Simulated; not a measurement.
# Magnetic state of NiO from several starts

Does NiO prefer parallel or opposed moments?

Calculated with an electronic-structure code; PBEsol with U = 6 eV on Ni d; plane-wave spin-polarised DFT, collinear, default PAW files, self-consistent single point.

This is a report of a sequence of runs, with most program output left out.

**1. Set-up**

It takes space group Fm-3m (No. 225, cubic). The conventional cell has a = 4.172 Å, b = 4.172 Å, c = 4.172 Å, α = 90.00°, β = 90.00°, γ = 90.00°. Nearest to Ni lie 6 O at 2.09 Å. Nearest to O lie 6 Ni at 2.09 Å. Farther neighbours and most contacts between anions are not listed.

**2. Order 1, typed as ferro +**

A self-consistent run from these starting moments shows which magnetic state they lead to.

All moments start parallel, the simplest order.

input.yaml

```yaml
crystal:
  lattice:
    - [0.0, 2.0859016414, 2.0859016414]
    - [2.0859016414, 0.0, 2.0859016414]
    - [2.0859016414, 2.0859016414, 0.0]
  atoms:
    - { symbol: Ni, position: [0.0, 0.0, 0.0], spin: 2.0 }
    - { symbol: O, position: [0.5, 0.5, 0.5] }
magnetization:
  spin_polarized: true
kpoints:
  mp_grid: { grid: [12, 12, 12] }
hamiltonian:
  xc: pbesol
  hubbard:
    sites: [{ species: Ni, l: d, u_eff: 6.0 }]
    projectors: ortho-atomic
scf:
  occupations: { method: fermi_dirac, width: 0.1 }
checkpoint:
  write: ground.run
  compress: false
  write_wavefunctions: false
  write_every: 100000
```

Run with:

```console
$ dft run input.yaml --threads 4 --pin off --max-ram 8192MiB --backend cpu --events-out ev --progress --plain --runs-dir out
```

The job ended after 3.1 s (4 threads of Arm Neoverse V1, shared host; peak memory 0.52 GiB; 11 s of CPU time).

Site moment by atom:

```csv
atom,site moment (μB)
Ni1,1.71
O2,0.22
```

The run ends ferromagnetic, with moments up to 1.71 μB.

**3. Run 2 (antiferro q=(0,1/2,1/2) +−)**

Wavevectors q are in fractions of the reciprocal vectors of the first cell as typed.

Now an order with opposed moments, at the same cutoff and smearing.

To compare like with like, the orbital state of the lowest run so far is carried over.

This order needs a doubled cell of 4 atoms.

input.yaml

```yaml
crystal:
  lattice:
    - [0.0, 2.0859016414, 2.0859016414]
    - [4.1718032828, 0.0, 4.1718032828]
    - [4.1718032828, 2.0859016414, 2.0859016414]
  atoms:
    - { symbol: Ni, position: [0.0, 0.0, 0.0], spin: 2.0 }
    - { symbol: Ni, position: [0.0, 0.5, 0.0], spin: -2.0 }
    - { symbol: O, position: [0.5, 0.0, 0.5] }
    - { symbol: O, position: [0.5, 0.5, 0.5] }
magnetization:
  spin_polarized: true
kpoints:
  mp_grid: { grid: [12, 6, 12] }
hamiltonian:
  xc: pbesol
  hubbard:
    occupation_matrices:
      a0_more:
        matrix:
          - [0.9977, 0.0, 0.0, 0.0, 0.0]
          - [0.0, 0.998, 0.0, 0.0, 0.0]
          - [0.0, 0.0, 0.998, 0.0, 0.0]
          - [0.0, 0.0, 0.0, 0.9977, 0.0]
          - [0.0, 0.0, 0.0, 0.0, 0.998]
      a0_less:
        matrix:
          - [0.1535, 0.0, 0.0, 0.0, 0.0]
          - [0.0, 0.9967, 0.0, 0.0, 0.0]
          - [0.0, 0.0, 0.9967, 0.0, 0.0]
          - [0.0, 0.0, 0.0, 0.1535, 0.0]
          - [0.0, 0.0, 0.0, 0.0, 0.9967]
    sites:
      - { site: 0, l: d, u_eff: 6.0, starting_ns: [{ spin: up, occupation_matrix: a0_more }, { spin: down, occupation_matrix: a0_less }] }
      - { site: 1, l: d, u_eff: 6.0, starting_ns: [{ spin: up, occupation_matrix: a0_less }, { spin: down, occupation_matrix: a0_more }] }
    projectors: ortho-atomic
scf:
  occupations: { method: fermi_dirac, width: 0.1 }
  lower_state_search: "off"
checkpoint:
  write: ground.run
  compress: false
  write_wavefunctions: false
  write_every: 100000
```

The job ended after 2.3 s (4 threads; peak memory 0.45 GiB; 8.3 s of CPU time).

Site moment by atom:

```
atom  site moment (μB)
 Ni1              1.71
 Ni2             -1.71
  O3             -0.08
  O4              0.08
```

The run ends antiferromagnetic, with moments up to 1.71 μB, 6.56 meV an atom above the first run in free energy.

**4. Start 3: antiferro q=(0,0,1/2) +−**

The density is converged from the given moments; the state reached depends on that start.

To compare like with like, the orbital state of the lowest run so far is carried over.

This order needs a doubled cell of 4 atoms.

This run holds the same structure in another cell (b 5.900 → 2.950 Å, c 5.109 → 5.900 Å, α 30.0 → 60.0°, β 54.7 → 60.0°).

input.yaml, the sections that differ from step 3:

```yaml
crystal:
  lattice:
    - [0.0, 2.0859016414, 2.0859016414]
    - [2.0859016414, 0.0, 2.0859016414]
    - [4.1718032828, 4.1718032828, 0.0]
  atoms:
    - { symbol: Ni, position: [0.0, 0.0, 0.0], spin: 2.0 }
    - { symbol: Ni, position: [0.0, 0.0, 0.5], spin: -2.0 }
    - { symbol: O, position: [0.5, 0.5, 0.25] }
    - { symbol: O, position: [0.5, 0.5, 0.75] }
kpoints:
  mp_grid: { grid: [12, 12, 6] }
# magnetization, hamiltonian, scf, checkpoint: as in step 3
```

The job ended after 3.4 s (4 threads; peak memory 0.46 GiB; 12 s of CPU time).

Site moment by atom:

| atom | site moment (μB) |
| --- | --- |
| Ni1 | 1.64 |
| Ni2 | -1.64 |
| O3 | 0.00 |
| O4 | 0.00 |

The run ends antiferromagnetic, with moments up to 1.64 μB, 58.5 meV an atom below the first run in free energy.

**5. Run 4 (ferro +)**

The same order again, its shells started from the orbital state of the lowest run.

input.yaml

```yaml
crystal:
  lattice:
    - [0.0, 2.0859016414, 2.0859016414]
    - [2.0859016414, 0.0, 2.0859016414]
    - [2.0859016414, 2.0859016414, 0.0]
  atoms:
    - { symbol: Ni, position: [0.0, 0.0, 0.0], spin: 2.0 }
    - { symbol: O, position: [0.5, 0.5, 0.5] }
magnetization:
  spin_polarized: true
kpoints:
  mp_grid: { grid: [12, 12, 12] }
hamiltonian:
  xc: pbesol
  hubbard:
    occupation_matrices:
      a0_more:
        matrix:
          - [0.9943, 0.0, 0.0, 0.0, 0.0]
          - [0.0, 0.998, 0.0, 0.0, 0.0]
          - [0.0, 0.0, 0.998, 0.0, 0.0]
          - [0.0, 0.0, 0.0, 0.9943, 0.0]
          - [0.0, 0.0, 0.0, 0.0, 0.998]
      a0_less:
        matrix:
          - [0.1775, -0.0001, -0.0001, 0.0, 0.0002]
          - [-0.0001, 0.9965, 0.0, -0.0002, 0.0]
          - [-0.0001, 0.0, 0.9965, 0.0002, 0.0]
          - [0.0, -0.0002, 0.0002, 0.1775, 0.0]
          - [0.0002, 0.0, 0.0, 0.0, 0.9965]
    sites:
      - { site: 0, l: d, u_eff: 6.0, starting_ns: [{ spin: up, occupation_matrix: a0_more }, { spin: down, occupation_matrix: a0_less }] }
    projectors: ortho-atomic
scf:
  occupations: { method: fermi_dirac, width: 0.1 }
  lower_state_search: "off"
checkpoint:
  write: ground.run
  compress: false
  write_wavefunctions: false
  write_every: 100000
```

Run time: 6.9 s. Hardware: 4 threads; peak memory 0.52 GiB.

The run ends ferromagnetic, with moments up to 1.71 μB.

It ends on the same state as the earlier run of this order.

**6. Start 5: antiferro q=(0,1/2,1/2) +−**

An open shell under U can end in several orbital states, so this order is run again from the occupation matrices of the lowest run so far.

Edit input.yaml of step 5 so:

```diff
@@ -3,6 +3,8 @@
     - [0.0, 2.0859016414, 2.0859016414]
-    - [2.0859016414, 0.0, 2.0859016414]
-    - [2.0859016414, 2.0859016414, 0.0]
+    - [4.1718032828, 0.0, 4.1718032828]
+    - [4.1718032828, 2.0859016414, 2.0859016414]
   atoms:
     - { symbol: Ni, position: [0.0, 0.0, 0.0], spin: 2.0 }
+    - { symbol: Ni, position: [0.0, 0.5, 0.0], spin: -2.0 }
+    - { symbol: O, position: [0.5, 0.0, 0.5] }
     - { symbol: O, position: [0.5, 0.5, 0.5] }
@@ -11,3 +13,3 @@
 kpoints:
-  mp_grid: { grid: [12, 12, 12] }
+  mp_grid: { grid: [12, 6, 12] }
 hamiltonian:
@@ -32,2 +34,3 @@
       - { site: 0, l: d, u_eff: 6.0, starting_ns: [{ spin: up, occupation_matrix: a0_more }, { spin: down, occupation_matrix: a0_less }] }
+      - { site: 1, l: d, u_eff: 6.0, starting_ns: [{ spin: up, occupation_matrix: a0_less }, { spin: down, occupation_matrix: a0_more }] }
     projectors: ortho-atomic
```

Elapsed: 9.4 s, on 4 threads; peak memory 0.94 GiB.

The run ends antiferromagnetic, with moments up to 1.71 μB, 6.56 meV an atom above the first run in free energy.

It ends on the same state as the earlier run of this order.

**7. Ranking**

Lowest of the starts tried; no proof of the ground state. Ranking, by row:

```
               typed order        final state  order kept  energy over the lowest (meV an atom)  energy (meV a magnetic atom)  largest moment (μB)  net moment (μB a cell)  atoms
  antiferro q=(0,0,1/2) +-  antiferromagnetic         yes                                     0                             0                1.641                       0      4
                   ferro +      ferromagnetic         yes                                 58.45                         116.9                1.705                       2      2
antiferro q=(0,1/2,1/2) +-  antiferromagnetic         yes                                 65.01                           130                1.714                       0      4
```

**8. Against a Heisenberg model**

Couplings from a run on the lowest state (constrained moments), for some of the shells:

```
 pair  distance (Å)  mean J (meV)  range within the shell (meV)
Ni–Ni          2.95         0.628                          0.14
Ni–Ni          4.17         -9.29                             0
Ni–Ni          5.11        0.0131                             0
Ni–Ni          5.90        -0.250                             0
Ni–Ni          6.60       -0.0174                        0.0066
Ni–Ni          7.23       -0.0107                             0
Ni–Ni          7.80       -7.1e-4                             0
Ni–Ni          8.34         0.190                             0
```

With E = −Σ J e·e over ordered pairs, summed pair by pair out to 8.85 Å, the orders cost (meV a magnetic atom):

| typed order | self-consistent | from the couplings |
| --- | --- | --- |
| antiferro q=(0,0,1/2) +- | 0.0 | 0.0 |
| ferro + | 116.9 | 105.2 |
| antiferro q=(0,1/2,1/2) +- | 130.0 | 114.9 |

**9. What came out**

* lowest state found: antiferromagnetic (typed antiferro q=(0,0,1/2) +−)
* largest site moment in that state: 1.64 μB
* net moment a cell in that state: 0 μB
* next state: ferromagnetic, 117 meV a magnetic atom higher

In words: Of the runs that finished, the antiferromagnetic state from the start «antiferro q=(0,0,1/2) +−» lies lowest, with moments up to 1.64 μB, 117 meV a magnetic atom below the next, a ferromagnetic state. The moments on Ni change by no more than 5 % between the orders, so they keep their size. The couplings rank the orders as the self-consistent runs do; the largest miss is 15.1 meV, on an order at 130 meV.

To bear in mind: Only the starts of this study were tried; further patterns, canted and longer-period orders are not in the ranking. The cell is a database entry; whether it is the phase that this substance takes at low temperature was not checked, so the results belong to this structure alone. The program's own search for lower states was off in the run that this rests on.

[Logs and program files are shortened in this print: banners, set-up blocks, solver, clock and traceback lines can be left out without a mark of their own.]

[Logs are printed without paths, hosts, clocks, repeated set-up lines and the standing remarks that a program may print on its own settings, such as how far it seeks lower states.]

[Hosts, paths, dates, database ids (printed as entryN), source tags and the programs' standing remarks are cut or masked in the printed files.]

[Where a cell is said to come from a database of computed structures, the database is the Materials Project.]
